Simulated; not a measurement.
# V_Rh in MgRh2O4 (Fd-3m), charge −2, part 2 of 2

How does the lattice of MgRh2O4 (Fd-3m) respond to V_Rh at charge −2, and which states lie at the filling edge? The model is a cell of 56 host atoms with 1 Rh taken out.

Plane-wave PAW DFT, PBEsol and LDA; relaxation and single points of a defect supercell at fixed charge in a uniform background.

So far: The starting structure; Geometry, PBEsol.

## 3. Levels and charges at this geometry

Level of this step: plane-wave PAW DFT, PBEsol; single point of a charged defect supercell on the structure relaxed with PBEsol.

This run also reports how far each state near the gap is spread, and the spin density at the nuclei.

Contents of qm2_M1.point/input.yaml:

```yaml
crystal:
  checkpoint: "../qm2_M1.relax.run"
  host: checkpoint
total_charge: -2
basis:
  ecutwfc: 420
  xc_grid: 2
hamiltonian:
  xc: pbesol
kpoints:
  mp_grid: { grid: [1, 1, 1] }
magnetization:
  spin_polarized: true
  initial_magnetization: 1
  spin_locking: { lock_magnetization: hard }
scf:
  occupations: { method: fermi_dirac, width: 0.01 }
  max_iter: 60
output:
  forces: true
  eigenvalues: true
  charged_corrections:
    epsilon: 7.23
    static_epsilon: 10.77
    defect_position: [0.375, 0.125, 0.375]
  eigenstates: { localisation: true }
  populations: true
  efg: {}
checkpoint:
  read: "../qm2_M1.relax.run"
  write: "../qm2_M1.point.run"
  compress: false
  write_wavefunctions: false
  write_every: 100000
```

Launch:

```console
$ dft run input.yaml --threads 4 --pin off --max-ram 6594MiB --backend cpu --events-out ev --progress --plain --runs-dir out
```

Numbers of over 12 decimals in the logs are rounded to 6 here.

Output:

```text
[...]
crystal.checkpoint: the structure is that of <dir>, a `relax` run, at its step 5: its result, under pbesol at a charge of -2 e; 55 atoms read, 0 with a starting moment; crystal.structure_sha256 for this input is
Rh: output.efg is read without spin–orbit coupling, which moves field gradients at and beside such atoms by some per cent and up to a factor of two; PAW files take it under magnetization.noncollinear and magnetization.spin_orbit
[...]
Crystal: 55 atoms, lattice volume = 619.914 Å³
Basis set: ecut = 420 eV, 12149 PW (Γ), exchange–correlation on 120×120×120 points (8 copies of the dense FFT grid, shifted against one another)
Bands: 320, of which v1, the nominal top of the filled ones, is band 265 counted from 1 (264 counted from 0)
Symmetry: 1 space group operations
[...]
k-points: 1
[...]
Starting moments: Σ|m| = 1 μB on 55 of 55 sites; this step starts from the density that it was given
[...]
SCF iter   2: F=-128289.690914 eV  HF=-128289.690914 eV  |F-HF|=2.64e-8  |Δ(HF+E_count)|=   1.33e-8  Δρ=9.49e-7 (↑9.49e-7 ↓9.47e-7)  dr2=3.98e-8  dr2_m=1.01e-10  M=1.000 μB ∫|m|=1.189 μB  ethr=1.05e-11  ⟨swp⟩=2.0  Hψ=1143  notcnv=0
SCF 1 converged in 2 iterations: F = -128289.690914 eV  dr2 = 3.98e-8
[...]
SCF converged after 2 iterations
Magnetization: 1.0000 μB (265.0000 up, 264.0000 down)
Absolute magnetization: 1.1441 μB (∫|ρ↑−ρ↓|, with the PAW one-centre terms)
[...]
Per-site moments (μB) at R_I (Å): [(-4.400934726969197e-5, 0.797268), (-4.3783433468948755e-5, 0.797278), (-4.422433734458194e-5, 0.797312), [... 52 left out ...]
Free energy (F): -128289.690914 eV
[...]
Internal energy: -128289.690914 eV  (E = F + TS)
E sigma→0 (E₀):  -128289.690914 eV
Entropy (-TS):   -0.000000 eV (-0.000 meV/atom)
Fermi energy:    12.168240 (↑ 12.268943, ↓ 12.059401) eV
[...]
--- Forces (eV/Å), atoms counted from 1 ---
  atom   1  Mg    -0.00561828     0.00364232     0.00178828
  atom   2  Mg    -0.00342857    -0.00269019    -0.00403256
  [... 6 atoms left out ...]
  atom   9  Rh     0.01120070    -0.00295395     0.00436398
  [... 9 atoms left out ...]
  atom  19  Rh    -0.00365037     0.00233889    -0.01171684
  atom  20  Rh     0.00484633    -0.01126026     0.00595584
  [... 1 atom left out ...]
  atom  22  Rh    -0.00501631     0.01066325    -0.00320693
  [... 5 atoms left out ...]
  atom  28  O      0.00855850     0.00840394    -0.00743647
  [... 3 atoms left out ...]
  atom  32  O     -0.00778421    -0.00907918    -0.00846585
  [... 3 atoms left out ...]
  atom  36  O     -0.00812310     0.00797265     0.00823760
  [... 4 atoms left out ...]
  atom  41  O      0.00868829     0.01019405     0.00802936
  [... 2 atoms left out ...]
  atom  44  O      0.01027824    -0.00794785    -0.00899751
  [... 9 atoms left out ...]
  atom  54  O     -0.00730051    -0.00757260     0.00816352
  [... 1 atom left out ...]
  max |Σ_I F_I| component: 1.52e-5 eV/Å
--- PAW observables at the nuclei: V_zz in 10²¹ V/m², potentials from the cell's mean, atoms counted from 1 ---
  [... 16 lines on atoms farther from the defect left out ...]
  atom   9  Rh V_zz =    -4.254244   η = 0.8982   by run symmetry: allowed
            electrostatic potential = -7017.578591 V   contact ρ = 788658.164540 e/Å³   contact ρ_s (e/Å³): all electrons -0.202604, valence -0.039586
  [... 18 lines on atoms farther from the defect left out ...]
  atom  19  Rh V_zz =    -4.255328   η = 0.8963   by run symmetry: allowed
[...]
atom  20  Rh V_zz =    -4.255906   η = 0.8974   by run symmetry: allowed
[...]
atom  22  Rh V_zz =    -4.255180   η = 0.8994   by run symmetry: allowed
[...]
atom  28  O  V_zz =    -8.512804   η = 0.5258   by run symmetry: allowed
[...]
atom  32  O  V_zz =    -8.513824   η = 0.5259   by run symmetry: allowed
[...]
atom  36  O  V_zz =    -8.512921   η = 0.5260   by run symmetry: allowed
[...]
atom  41  O  V_zz =    -8.515183   η = 0.5257   by run symmetry: allowed
[...]
atom  44  O  V_zz =    -8.515480   η = 0.5259   by run symmetry: allowed
[...]
atom  54  O  V_zz =    -8.516155   η = 0.5259   by run symmetry: allowed
[...]
--- Charged-cell corrections in eV (Makov–Payne, q = -2.000 e, ε = 7.230 of the electrons, 10.770 with the ions) ---
[...]
E_corr1          = +1.325474  (monopole, q²α_M/2εL)
  F Makov-Payne    = n/a  (the rows are of the electrons' constant alone; dft place-levels tells what screens the charge)
[...]
--- Band table (eV) ---
[...]
--- Löwdin populations: 55 sites ---
  site symbol       q [e]    m [muB]
     0     Mg      8.4139    -0.0006
     1     Mg      8.4139    -0.0005
  [... 6 atoms left out ...]
     8     Rh     15.9732     0.0832
  [... 9 atoms left out ...]
    18     Rh     15.9733     0.0831
    19     Rh     15.9733     0.0832
  [... 1 atom left out ...]
    21     Rh     15.9733     0.0832
  [... 5 atoms left out ...]
    27      O      6.8643     0.0688
  [... 3 atoms left out ...]
    31      O      6.8643     0.0689
  [... 3 atoms left out ...]
    35      O      6.8643     0.0689
  [... 4 atoms left out ...]
    40      O      6.8643     0.0688
  [... 2 atoms left out ...]
    43      O      6.8643     0.0688
  [... 9 atoms left out ...]
    53      O      6.8642     0.0689
  [... 1 atom left out ...]
  spilling = 0.004716 (of n_electrons = 529.000000)
```

The job ended after 13 s (4 threads of Arm Neoverse V2, shared host; peak memory 1.3 GiB).

States next to the filling edge at the first k-point, on the run's own zero (eigenstates.tsv). The participation number counts the atoms that a state is spread over, of 55; bands count from 0.

| spin | band | energy (eV) | occupation | participation | largest share on | share |
| --- | --- | --- | --- | --- | --- | --- |
| down | 258 | 11.402 | 1.00 | 19.9 | Rh15 | 0.11 |
| down | 259 | 11.422 | 1.00 | 20.0 | Rh15 | 0.15 |
| down | 260 | 11.422 | 1.00 | 20.0 | Rh14 | 0.11 |
| down | 261 | 11.475 | 1.00 | 15.4 | Rh20 | 0.13 |
| down | 262 | 11.475 | 1.00 | 15.4 | Rh9 | 0.12 |
| down | 263 | 11.876 | 1.00 | 13.9 | Rh9 | 0.10 |
| down | 264 | 12.243 | 0.00 | 20.1 | Rh9 | 0.07 |
| down | 265 | 12.478 | 0.00 | 22.8 | Rh14 | 0.10 |
| down | 266 | 12.480 | 0.00 | 32.1 | Rh11 | 0.05 |
| down | 267 | 12.677 | 0.00 | 31.0 | Rh11 | 0.06 |
| down | 268 | 12.677 | 0.00 | 31.0 | Rh18 | 0.06 |
| up | 259 | 11.395 | 1.00 | 20.4 | Rh19 | 0.08 |
| up | 260 | 11.395 | 1.00 | 20.4 | Rh22 | 0.08 |
| up | 261 | 11.407 | 1.00 | 17.3 | Rh15 | 0.17 |
| up | 262 | 11.407 | 1.00 | 17.3 | Rh14 | 0.13 |
| up | 263 | 11.731 | 1.00 | 14.0 | Rh9 | 0.10 |
| up | 264 | 12.094 | 1.00 | 17.3 | Rh9 | 0.08 |
| up | 265 | 12.445 | 0.00 | 29.7 | Rh11 | 0.06 |
| up | 266 | 12.470 | 0.00 | 23.4 | Rh14 | 0.10 |
| up | 267 | 12.655 | 0.00 | 31.0 | Rh11 | 0.06 |
| up | 268 | 12.655 | 0.00 | 31.0 | Rh18 | 0.06 |
| up | 269 | 12.726 | 0.00 | 25.8 | Rh21 | 0.08 |

Under PBEsol at the zone centre alone, the highest filled state is spin up, spread over 17 of 55 atoms, and the lowest empty one, 0.15 eV above it, is spin down, spread over 20 of 55 atoms.

Löwdin populations of the atoms near the centre, and their excess over far atoms of the same element, which can also hold differences between inequivalent host sites (the log counts sites from 0):

| atom | distance from the centre (Å) | electrons | excess |
| --- | --- | --- | --- |
| O54 | 2.26 | 6.864 | 0.025 |
| O36 | 2.26 | 6.864 | 0.025 |
| O32 | 2.27 | 6.864 | 0.025 |
| O41 | 2.27 | 6.864 | 0.025 |
| O44 | 2.27 | 6.864 | 0.025 |
| O28 | 2.27 | 6.864 | 0.025 |
| Rh19 | 3.00 | 15.973 | -0.080 |
| Rh9 | 3.00 | 15.973 | -0.080 |

The largest moments in the atoms' spheres: Rh9 0.07, Rh16 0.07, Rh20 0.07, Rh22 0.07, Rh19 0.07, Rh10 0.07 μB.

Contact couplings A = (2/3) μ0 ge μB gN μN ρs / (2S h), for each element's most abundant magnetic isotope:

| atom | isotope | distance from the centre (Å) | contact spin density (e/Å³) | A (MHz) |
| --- | --- | --- | --- | --- |
| O48 | 17O | 3.55 | 0.0956 | -8.6 |
| O27 | 17O | 3.55 | 0.0955 | -8.6 |
| O39 | 17O | 6.25 | 0.0508 | -4.6 |
| O29 | 17O | 6.25 | 0.0508 | -4.6 |
| O34 | 17O | 6.25 | 0.0508 | -4.6 |
| O47 | 17O | 6.25 | 0.0508 | -4.6 |
| O55 | 17O | 6.25 | 0.0508 | -4.6 |
| O43 | 17O | 6.25 | 0.0508 | -4.6 |
| Rh9 | 103Rh | 3.00 | -0.203 | 4.2 |
| Rh16 | 103Rh | 3.00 | -0.202 | 4.2 |

## 4. Single point on the relaxed structure, LDA

LDA on the same structure is run to see how far the result rests on the functional, though not on the errors that semilocal functionals share.

qm2_M1.lda/input.yaml, as its differences from qm2_M1.point/input.yaml of step 3:

```diff
@@ -8,3 +8,3 @@
 hamiltonian:
-  xc: pbesol
+  xc: lda
 kpoints:
@@ -25,8 +25,4 @@
     defect_position: [0.375, 0.125, 0.375]
-  eigenstates: { localisation: true }
-  populations: true
-  efg: {}
 checkpoint:
-  read: "../qm2_M1.relax.run"
-  write: "../qm2_M1.point.run"
+  write: "../qm2_M1.lda.run"
   compress: false
```

Output:

```text
[...]
Crystal: 55 atoms, lattice volume = 619.914 Å³
Basis set: ecut = 420 eV, 12149 PW (Γ), exchange–correlation on 120×120×120 points (8 copies of the dense FFT grid, shifted against one another)
Bands: 320, of which v1, the nominal top of the filled ones, is band 265 counted from 1 (264 counted from 0)
Symmetry: 1 space group operations
[...]
k-points: 1
[...]
Starting moments: Σ|m| = 1 μB on 55 of 55 sites
[...]
SCF iter   1: F=—  HF=-127075.711238 eV  |F-HF|=—  |Δ(HF+E_count)|=         —  Δρ=5.62e-2 (↑5.48e-2 ↓5.62e-2)  dr2=2.04e1  dr2_m=4.99e-2  M=1.000 μB ∫|m|=1.056 μB  β_m=0.30  ethr=3.10e-3  ⟨swp⟩=6.0  Hψ=2632  notcnv=0
[...]
atom   2  Mg     0.01928438     0.00339131     0.01874146
  [... 6 atoms left out ...]
  atom   9  Rh     0.01460140    -0.01333473     0.01475584
  [... 9 atoms left out ...]
  atom  19  Rh    -0.01408844     0.01268000    -0.01523880
  atom  20  Rh     0.01525560    -0.01484840     0.01642329
  [... 1 atom left out ...]
  atom  22  Rh    -0.01541064     0.01405562    -0.01359087
  [... 5 atoms left out ...]
  atom  28  O     -0.07478027     0.14791361    -0.14691369
  [... 3 atoms left out ...]
  atom  32  O     -0.14723621     0.07451383    -0.14800571
  [... 3 atoms left out ...]
  atom  36  O     -0.14754382     0.14753641    -0.07529726
  [... 4 atoms left out ...]
  atom  41  O      0.14812443    -0.07312163     0.14746427
  [... 2 atoms left out ...]
  atom  44  O      0.14974616    -0.14733513     0.07453742
  [... 9 atoms left out ...]
  atom  54  O      0.07642506    -0.14706443     0.14769443
  [... 1 atom left out ...]
  max |Σ_I F_I| component: 1.52e-5 eV/Å
[...]
E_corr1          = +1.325474  (monopole, q²α_M/2εL)
[...]
--- Band table (eV) ---
[...]
[key lines of the parts left out:]
SCF converged after 14 iterations
Magnetization: 1.0000 μB (265.0000 up, 264.0000 down)
Free energy (F): -127128.043712 eV
Fermi energy:    11.920614 (↑ 12.012989, ↓ 11.798681) eV
```

Elapsed: 18 s, on 4 threads; peak memory 1.3 GiB.

Under LDA at the zone centre alone the largest force component on this structure is 0.15 eV/Å, so it isn't at rest in these settings. Filled and empty levels lie 0.12 eV apart, against 0.15 eV under PBEsol at the same k-points.

The largest moments in the atoms' spheres: Rh9 0.07, Rh16 0.07, Rh20 0.07, Rh22 0.07, Rh19 0.07, Rh10 0.07 μB.

From the caveats of place-levels on the PBEsol run of this state at the zone centre alone, each cut to its opening words:

- charge −2 (1 μB): how wide its charge is, is not read beside other atoms or cores, and a band state would take no correction
- charge −2 (1 μB): its only k-point is the zone centre, where a defect's energies can be off by tenths of an eV or more
- charge −2 (1 μB): flagged: stability check not made

## 5. Summary of results

| Item | Value |
| --- | --- |
| charge | −2 |
| total moment | 1.00 μB, locked in the input |
| energy gained in the first finished relaxation of this state as set up | 2.51 eV, from the randomly displaced start |
| largest displacement from the ideal sites (PBEsol) | 0.24 Å |
| atoms nearest to the centre (PBEsol) | O 2.26, O 2.26, O 2.27, O 2.27, O 2.27, O 2.27 Å |
| highest filled state at the first k-point | spin up, spread over 17 of 55 atoms |
| lowest empty state at the first k-point | 0.15 eV above it, spin down, spread over 20 of 55 atoms |
| largest moment in an atom's sphere | 0.07 μB on Rh9; 5 others come within a tenth of that |
| largest contact hyperfine coupling | -8.6 MHz (17O, O48) |
| largest moment in an atom's sphere | 0.07 μB on Rh9; 5 others come within a tenth of that |

**Reading.** At charge −2 the cell relaxes by 2.51 eV from its start (a figure that depends in part on that start) in its first finished relaxation; after the last one (PBEsol) atoms stand up to 0.24 Å from the ideal sites; at the first k-point the highest filled state is spread over 17 of 55 atoms and the lowest empty one lies 0.15 eV above it. place-levels (PBEsol) holds charge −2 at 1 μB, and puts (−1/−2) at 1.05 eV and (−2/−3) at 1.05 eV (with band filling) above the valence top, with a gap of 1.05 eV. The energy fell by 2.505 eV from the randomly displaced start; against the sites as typed, O41 ends farthest off, by 0.24 Å, once the mean shift is taken out. Under LDA at the zone centre alone, the place-levels run that reads this state adds a band-filling term of -0.07 eV, which it does where it finds carriers beyond a band edge of the host. What this leaves open: sampling at the zone centre alone can move energies of charged and open-shell states by tenths of an eV or more in cells of this size; the images are only 8.5 Å apart; PBEsol makes the gap too small and tends to spread out bound carriers; spin–orbit coupling, which can matter with heavy atoms, is left out.

[Logs are printed without paths, hosts, clocks, repeated set-up lines and the standing remarks that a program may print on its own settings, such as how far it seeks lower states.]

[Hosts, paths, dates, database ids (printed as entryN), source tags and the programs' standing remarks are cut or masked in the printed files.]

[A defect's name tells the site on which it was built; relaxed atoms can leave that site.]

[For some hosts the program warned that the k-mesh of the response run may be too coarse for force constants and the static dielectric constant; such warnings are not shown here.]
